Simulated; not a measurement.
# The hydrogen on a lattice site H_O in SrO (Fm-3m) at charge −1

Wanted: the geometry of H_O at charge −1 in SrO (Fm-3m), and the states that it brings. We take a cell of 54 host atoms with 1 O taken out and 1 H put in.

Calculated with an electronic-structure code; plane-wave PAW DFT, r2SCAN and PBEsol; relaxation and single points of a defect supercell at fixed charge in a uniform background.

Report form: the programs' logs are mostly left out.

## Step 1: Set-up

The cell holds 54 atoms: 27 Sr, 26 O and 1 H. Its edges and angles: a = 10.947 Å, b = 10.947 Å, c = 10.947 Å, α = 60.0°, β = 60.0°, γ = 60.0°. It derives from SrO (space group Fm-3m). Nearest the centre at fractional (0.667, 0.667, 0.333): H52 at 0.00 Å, Sr27 at 2.58 Å, Sr33 at 2.58 Å, Sr31 at 2.58 Å, Sr43 at 2.58 Å, Sr45 at 2.58 Å, Sr49 at 2.58 Å, O46 at 3.65 Å. The cell carries charge −1.

Structure file:

```xyz
54
Lattice="0.0000 7.7404 7.7404 7.7404 0.0000 7.7404 7.7404 7.7404 0.0000" Properties=species:S:1:pos:R:3 pbc="T T T"
Sr    2.5801    2.5801    2.5801
O     0.0000    0.0000    0.0000
Sr    5.1603    5.1603    2.5801
O     2.5801    2.5801    0.0000
Sr    7.7404    7.7404    2.5801
O     5.1603    5.1603    0.0000
Sr    5.1603    2.5801    5.1603
O     2.5801    0.0000    2.5801
Sr    7.7404    5.1603    5.1603
O     5.1603    2.5801    2.5801
Sr   10.3205    7.7404    5.1603
O     7.7404    5.1603    2.5801
Sr    7.7404    2.5801    7.7404
O     5.1603    0.0000    5.1603
Sr   10.3205    5.1603    7.7404
O     7.7404    2.5801    5.1603
Sr   12.9007    7.7404    7.7404
O    10.3205    5.1603    5.1603
Sr    2.5801    5.1603    5.1603
O     0.0000    2.5801    2.5801
Sr    5.1603    7.7404    5.1603
O     2.5801    5.1603    2.5801
Sr    7.7404   10.3205    5.1603
O     5.1603    7.7404    2.5801
Sr    5.1603    5.1603    7.7404
O     2.5801    2.5801    5.1603
Sr    7.7404    7.7404    7.7404
O     5.1603    5.1603    5.1603
Sr   10.3205   10.3205    7.7404
O     7.7404    7.7404    5.1603
Sr    7.7404    5.1603   10.3205
O     5.1603    2.5801    7.7404
Sr   10.3205    7.7404   10.3205
O     7.7404    5.1603    7.7404
Sr   12.9007   10.3205   10.3205
O    10.3205    7.7404    7.7404
Sr    2.5801    7.7404    7.7404
O     0.0000    5.1603    5.1603
Sr    5.1603   10.3205    7.7404
O     2.5801    7.7404    5.1603
Sr    7.7404   12.9007    7.7404
O     5.1603   10.3205    5.1603
Sr    5.1603    7.7404   10.3205
O     2.5801    5.1603    7.7404
Sr    7.7404   10.3205   10.3205
O     5.1603    7.7404    7.7404
Sr   10.3205   12.9007   10.3205
O     7.7404   10.3205    7.7404
Sr    7.7404    7.7404   12.9007
O     5.1603    5.1603   10.3205
Sr   10.3205   10.3205   12.9007
H     7.7404    7.7404   10.3205
Sr   12.9007   12.9007   12.9007
O    10.3205   10.3205   10.3205
```

The host's dielectric constants go in as inputs: 3.86 for the electrons alone, 21.43 with the ions, computed on the host (DFPT, PBEsol, on the r2SCAN cell), and a cell off the functional's own equilibrium shifts the ionic part.

The cell's shortest repeat is 10.9 Å.

## Step 2: Relaxing the atoms, r2SCAN

Each atom starts 0.05 Å or so off its site in a random direction: a symmetric start keeps its symmetry, and would miss off-centre moves and Jahn–Teller distortions. Forces are taken at one point at (¼, ¼, ¼). The cell holds 1 electron more than the neutral one, with a uniform background that keeps it neutral on the whole.

qm1.relax/input.yaml reads:

```yaml
crystal:
  lattice:
    - [0.0, 2.58013597, 2.58013597]
    - [2.58013597, 0.0, 2.58013597]
    - [2.58013597, 2.58013597, 0.0]
  atoms:
    - { symbol: Sr, position: [0.5, 0.5, 0.5] }
    - { symbol: O, position: [0.0, 0.0, 0.0] }
  supercell: [3, 3, 3]
  defects: [{ substitution: { at: 51, symbol: H } }]
total_charge: -1
basis:
  ecutwfc: 500
  xc_grid: 2
hamiltonian:
  xc: r2scan
  pseudopotentials: { kind: paw, paw: { folder: soft_1 } }
kpoints:
  mp_grid: { grid: [1, 1, 1], shift: [0.25, 0.25, 0.25] }
scf:
  occupations: { method: fixed }
  max_iter: 60
output:
  forces: true
  charged_corrections: { epsilon: 3.86, static_epsilon: 21.43 }
relax:
  f_tol: 0.02
  max_steps: 80
  random_displacement: { amplitude: 0.05, seed: 9738 }
checkpoint:
  write: "../qm1.relax.run"
  compress: false
  write_wavefunctions: true
  write_every: 100000
```

Started as:

```console
> dft run input.yaml --threads 4 --pin off --max-ram 15073MiB --backend cpu --events-out ev --progress --plain --runs-dir out
```

Wall time 2.2 min (4 threads of Arm Neoverse V2, shared host); peak memory 2.2 GiB.

Relaxation path:

| step | energy less that of the first step (eV) | largest force component (eV/Å) |
| --- | --- | --- |
| 1 | 0.0000 | 1.0219 |
| 2 | -0.2911 | 0.9007 |
| 3 | -0.7182 | 0.2383 |
| 4 | -0.7414 | 0.0405 |
| 5 | -0.7440 | 0.0234 |
| 6 | -0.7449 | 0.0094 |

The atoms that moved most (Å, from the sites as typed, ahead of the random displacement, the mean shift of all atoms taken out):

```csv
atom,dx,dy,dz,length
Sr43,-0.108,0.003,0.004,0.108
Sr49,0.000,0.001,0.104,0.104
Sr33,0.097,0.005,-0.001,0.097
Sr27,0.000,-0.010,-0.093,0.094
Sr45,0.007,0.092,0.008,0.092
Sr31,-0.006,-0.090,-0.008,0.091
O38,0.008,0.024,-0.030,0.040
O10,0.029,-0.023,-0.010,0.038
```

The largest force component ends at 0.0094 eV/Å, within the tolerance of 0.02 eV/Å. The energy fell by 0.74 eV, counted from the randomly displaced start.

Neighbours of H52 at the end:

```
atom  distance (Å)
Sr27         2.669
Sr33         2.670
Sr31         2.670
Sr45         2.672
Sr49         2.689
Sr43         2.695
 O38         3.613
 O10         3.617
 O48         3.619
 O16         3.619
 O14         3.621
 O22         3.622
 O50         3.623
 O40         3.631
 O46         3.634
 O36         3.636
```

## Step 3: Levels and charges at this geometry

Defect states can disperse in a cell of this size, so the energy is taken again at a 2×2×2 shifted mesh, on the relaxed structure. This run also reports how far each state near the gap is spread.

The sampling is now a 2×2×2 shifted mesh.

qm1.point/input.yaml reads:

```yaml
crystal:
  checkpoint: "../qm1.relax.run"
  host: checkpoint
total_charge: -1
basis:
  ecutwfc: 500
  xc_grid: 2
hamiltonian:
  xc: r2scan
  pseudopotentials: { kind: paw, paw: { folder: soft_1 } }
kpoints:
  mp_grid: { grid: [2, 2, 2], shift: [0.5, 0.5, 0.5] }
scf:
  occupations: { method: fermi_dirac, width: 0.01 }
  max_iter: 60
output:
  forces: true
  eigenvalues: true
  charged_corrections:
    epsilon: 3.86
    static_epsilon: 21.43
    defect_position: [0.666667, 0.666667, 0.333333]
  eigenstates: { localisation: true }
  populations: true
  band_densities: [{ bands: [v1, v1] }, { bands: [c1, c1] }]
  write_density: true
  write_potential: true
  volumetric_format: npy
  elf: true
checkpoint:
  read: "../qm1.relax.run"
  write: "../qm1.point.run"
  compress: false
  write_wavefunctions: false
  write_every: 100000
```

Wall time 2.2 min (4 threads); peak memory 5.6 GiB; 8.4 min of CPU time.

Under r2SCAN at a 2×2×2 shifted mesh the largest force component on this structure is 0.15 eV/Å, so it isn't at rest in these settings.

States next to the filling edge at the first k-point, on the run's own zero (eigenstates.tsv). The participation number counts the atoms that a state is spread over, of 54; bands count from 0.

```
spin  band  energy (eV)  occupation  participation  largest share on  share
both   208        7.279        2.00           18.3                O4   0.11
both   209        7.285        2.00           18.0               O32   0.11
both   210        7.299        2.00           17.4               O18   0.11
both   211        7.366        2.00           19.6                O4   0.09
both   212        7.368        2.00           17.9               O44   0.10
both   213       11.655        1.77           47.9              Sr33   0.03
both   214       11.702        0.12           49.0               Sr5   0.03
both   215       11.703        0.11           49.2              Sr35   0.03
both   216       12.147        0.00           46.3               H52   0.04
both   217       12.167        0.00           46.3               H52   0.04
both   218       12.174        0.00           48.8              Sr33   0.03
```

Valence electrons by atom (Löwdin), nearest atoms first, with the excess over far atoms of the same element, which can also hold differences between inequivalent host sites (the log counts sites from 0):

| atom | distance from the centre (Å) | electrons | excess |
| --- | --- | --- | --- |
| H52 | 0.01 | 1.662 | - |
| Sr31 | 2.66 | 8.342 | 0.011 |
| Sr33 | 2.67 | 8.344 | 0.013 |
| Sr27 | 2.67 | 8.343 | 0.013 |
| Sr45 | 2.68 | 8.342 | 0.011 |
| Sr49 | 2.69 | 8.341 | 0.010 |
| Sr43 | 2.69 | 8.341 | 0.010 |
| O38 | 3.61 | 7.374 | 0.000 |

ELF in the ac plane at fractional y = 0.667, through the centre, with atoms of O and H within 0.45 Å of it. It is the smooth field of the valence electrons, not physical close to the nuclei.

Values in units of 1e-1, 13 rows by 16 columns, each cell a mean:
```
 7.4  7.1  1.5  0.8  5.2  7.1  7.8  3.6  0.4  3.2  7.0  7.7  5.8  0.7  1.9  6.5
 3.3  3.3  0.9  0.4  0.6  2.7  3.9  1.9  0.4  0.4  1.6  3.6  2.7  0.5  0.4  1.0
 1.3  0.4  0.4  1.6  3.1  2.0  0.5  0.4  0.9  2.8  2.6  0.8  0.4  0.5  2.4  3.1
 6.9  2.8  0.4  3.7  7.8  7.3  4.5  0.6  1.8  7.3  7.5  6.0  1.4  0.7  5.8  7.7
 6.5  7.1  1.4  1.6  6.7  6.2  7.7  3.1  0.7  5.3  6.6  7.3  5.2  0.6  3.2  7.2
 5.9  5.7  1.5  0.4  1.4  5.0  6.2  3.2  0.4  0.8  4.2  6.3  4.5  0.7  0.4  2.6
 0.7  0.7  0.4  0.7  1.2  0.8  0.7  0.6  0.4  0.9  0.8  0.7  0.6  0.4  1.1  1.2
 5.2  1.2  0.4  3.4  7.1  6.4  2.6  0.4  1.3  7.7  8.2  4.1  0.5  0.9  5.6  7.2
 6.5  5.9  0.8  2.5  7.5  5.9  7.4  2.5  0.8  7.6 10.0  9.8  4.2  0.7  5.3  7.1
 7.4  6.8  1.5  0.5  3.0  6.9  7.5  3.7  0.4  1.4  6.8  9.2  5.8  0.4  1.0  5.0
 1.5  1.7  0.6  0.4  0.5  1.0  1.8  1.0  0.4  0.6  0.6  1.3  0.9  0.3  0.6  0.6
 3.2  0.6  0.4  2.7  5.3  4.2  1.0  0.4  1.4  5.2  5.5  2.4  0.4  0.9  4.8  5.7
 6.9  4.6  0.5  3.5  7.8  6.6  6.3  1.2  1.5  7.2  6.6  7.2  2.9  0.7  5.9  7.2
```
Columns run along a (10.9 Å), rows up along c (10.9 Å). Atoms in or near the plane, at fractional coordinates: O at (0.00, 0.00), O at (0.00, 0.33), O at (0.00, 0.67), O at (0.33, 0.00), O at (0.34, 0.33), O at (0.33, 0.67), O at (0.67, 0.00), H at (0.67, 0.33), O at (0.67, 0.67).

Electrostatic potential energy in the ac plane at fractional y = 0.667, through the centre, with atoms of O and H within 0.45 Å of it. With pseudopotentials it is smooth inside the atoms' cores, unlike the true potential.

Values in eV, 13 rows by 16 columns, each cell a mean:
```
-13   7  11  10   9 -12  -3  12  10  11  -3 -11  11  10  11   3
 12  12  11   9  10  11  12  11   9   9  11  12  12  10   9  10
 11   9  10  11  11  11  10   9  11  11  11  10   9  10  11  12
 -1  11  10  12  -1  -7  10  10  11   7 -10   6  10  10  11  -8
-23   5  11  11   3 -23  -6  12  10   9 -17 -18  11  10  11  -7
  9  11  11   9  10  10  10  12   9  10  11   9  12  10   9  11
 11  10  10  10  10  11  10  10  10  10  10  10  10  10  10  11
  9  10   9  12   6   5  11   9  10  11  10  10   9  10  12   2
-21   9  10  11  -3 -26  -2  11  10  10  -9   2  11  10  11 -17
 -2   9  11   9  11   1   3  12   9  10  10   9  11   9  10   9
 11  11  10   9  10  11  11  10  10  10  10  10  10  10  10  10
 11  10   9  12  11  11  10   9  11  12  10  11   9  10  12  10
-13  11  10  12  -6 -19   6  11  11   5 -22  -4  11  11  10 -19
```
Columns run along a (10.9 Å; values clipped at the 3rd and 97th percentile), rows up along c (10.9 Å). Atoms in or near the plane, at fractional coordinates: O at (0.00, 0.00), O at (0.00, 0.33), O at (0.00, 0.67), O at (0.33, 0.00), O at (0.34, 0.33), O at (0.33, 0.67), O at (0.67, 0.00), H at (0.67, 0.33), O at (0.67, 0.67).

Valence density in the ac plane at fractional y = 0.667, through the centre, with atoms of O and H within 0.45 Å of it. It is the smooth field of the valence electrons, not physical close to the nuclei.

Ten steps, logarithmic in the rise over the least value, from '0' (0.0 e/Å³) to '9' (6.9 e/Å³), each cell a mean:
```
9863100147997420013689853100257
6653100013566421001246643100124
2322100001233210000012322100001
0010000000001100000000010000000
0000000111100000011110000001111
3100001344321000123442100012344
7521001367753100135776420012467
9852001369996310025899741001479
9863100147997420013689853100258
6653100013566421001356653100124
2332100001233210000012322100001
0011000000001100000000110000000
0000000111100000000000000001111
3100001244321000011211000012344
7421001367763100012343100012578
9752001369996310002465310002479
9863100147997420001345421001258
6653100013566421000123321000124
2332100001233210000001110000001
0111000000001100000000000000000
0000000111100000011110000001121
3200001344321000124443100012344
7521001367753100135787420012578
9852001369986310025899741002479
```
Columns run along a (10.9 Å), rows up along c (10.9 Å). Atoms in or near the plane, at fractional coordinates: O at (0.00, 0.00), O at (0.00, 0.33), O at (0.00, 0.67), O at (0.33, 0.00), O at (0.34, 0.33), O at (0.33, 0.67), O at (0.67, 0.00), H at (0.67, 0.33), O at (0.67, 0.67).

## Step 4: Single point, PBEsol

PBEsol on the same structure is run to see how far the result rests on the functional, though not on the errors that semilocal functionals share; the sampling changes too, to one point at (¼, ¼, ¼), so differences hold both changes.

The sampling is now one point at (¼, ¼, ¼).

qm1.pbesol/input.yaml reads:

```yaml
crystal:
  checkpoint: "../qm1.relax.run"
  host: checkpoint
total_charge: -1
basis:
  ecutwfc: 420
  xc_grid: 2
hamiltonian:
  xc: pbesol
  pseudopotentials: { kind: paw, paw: { folder: soft_1 }, xc_functional: pbe }
kpoints:
  mp_grid: { grid: [1, 1, 1], shift: [0.25, 0.25, 0.25] }
scf:
  occupations: { method: fermi_dirac, width: 0.01 }
  max_iter: 60
output:
  forces: true
  eigenvalues: true
  charged_corrections:
    epsilon: 3.86
    static_epsilon: 21.43
    defect_position: [0.666667, 0.666667, 0.333333]
checkpoint:
  write: "../qm1.pbesol.run"
  compress: false
  write_wavefunctions: false
  write_every: 100000
```

Run time: 17 s. Hardware: 4 threads; peak memory 1.5 GiB.

Under PBEsol at one point at (¼, ¼, ¼) the largest force component on this structure is 0.07 eV/Å. Filled and empty levels lie 0.04 eV apart, against 0.03 eV under r2SCAN at the same k-points.

From the caveats of place-levels on the r2SCAN run of this state at a 2×2×2 shifted mesh, each cut to its opening words:

- charge −1: it parts from the run at its places by a charge that spreads by about 4.3 Å along one vector (1.5 Å or more is wide), by its potential at epsilon 3.86, taken [...]
- charge −1: a band-filling correction moves a carrier to the host's band edge, which changes its energy by -0.390 eV
- charge −1: its alignment with the host at atomic sites is doubtful: the cell is too small to show whether the defect's potential has decayed: take a larger one
- charge −1: the host's ions (past the first shell or, of a walk that freed a part, those that it held) aren't shown at rest: they stand up to 0.042 Å off their sites, 0.48 [...]

## Step 5: Results

```json
{"charge": "−1", "total moment": "none, the run has no spin polarisation", "energy gained in the first finished relaxation of this state as set up": "0.74 eV, from the randomly displaced start", "largest displacement from the ideal sites (r2SCAN)": "0.11 Å", "neighbours of H52 (r2SCAN)": "Sr 2.67, Sr 2.67, Sr 2.67, Sr 2.67, Sr 2.69, Sr 2.69 Å", "move of H52 off its site": "0.01 Å", "states at the filling edge": "filled in part"}
```

What this shows: At charge −1 the cell relaxes by 0.74 eV from its start (a figure that depends in part on that start) in its first finished relaxation; after the last one (r2SCAN) atoms stand up to 0.11 Å from the ideal sites. place-levels (r2SCAN) holds charge −1 at 0 μB (lowest) and 2 μB (0.27 eV over the lowest), and puts (0/−1) at 3.86 eV (with band filling) above the valence top, with a gap of 3.80 eV. The energy fell by 0.745 eV from the randomly displaced start; against the sites as typed, Sr43 ends farthest off, by 0.11 Å, once the mean shift is taken out. Under r2SCAN at a 2×2×2 shifted mesh the largest force component on this structure is 0.15 eV/Å, so it isn't at rest in these settings. Against a neutral run at the same places, place-levels reads the difference in charge as wide (4.32 Å where it is widest against the cell, wide from 1.55 Å); the carrier so read can be that of either run. Under r2SCAN at a 2×2×2 shifted mesh, some levels at the filling edge are filled in part, under a smearing of 0.01 eV. Under r2SCAN at a 2×2×2 shifted mesh, the place-levels run that reads this state adds a band-filling term of -0.39 eV, which it does where it finds carriers beyond a band edge of the host. What this leaves open: r2SCAN makes the gap too small and tends to spread out bound carriers; force components of up to 0.15 eV/Å remain in a run at the final settings.

[Logs are printed without paths, hosts, clocks, repeated set-up lines and the standing remarks that a program may print on its own settings, such as how far it seeks lower states.]

[Hosts, paths, dates, database ids (printed as entryN), source tags and the programs' standing remarks are cut or masked in the printed files.]

[A defect's name tells the site on which it was built; relaxed atoms can leave that site.]

[For some hosts the program warned that the k-mesh of the response run may be too coarse for force constants and the static dielectric constant; such warnings are not shown here.]
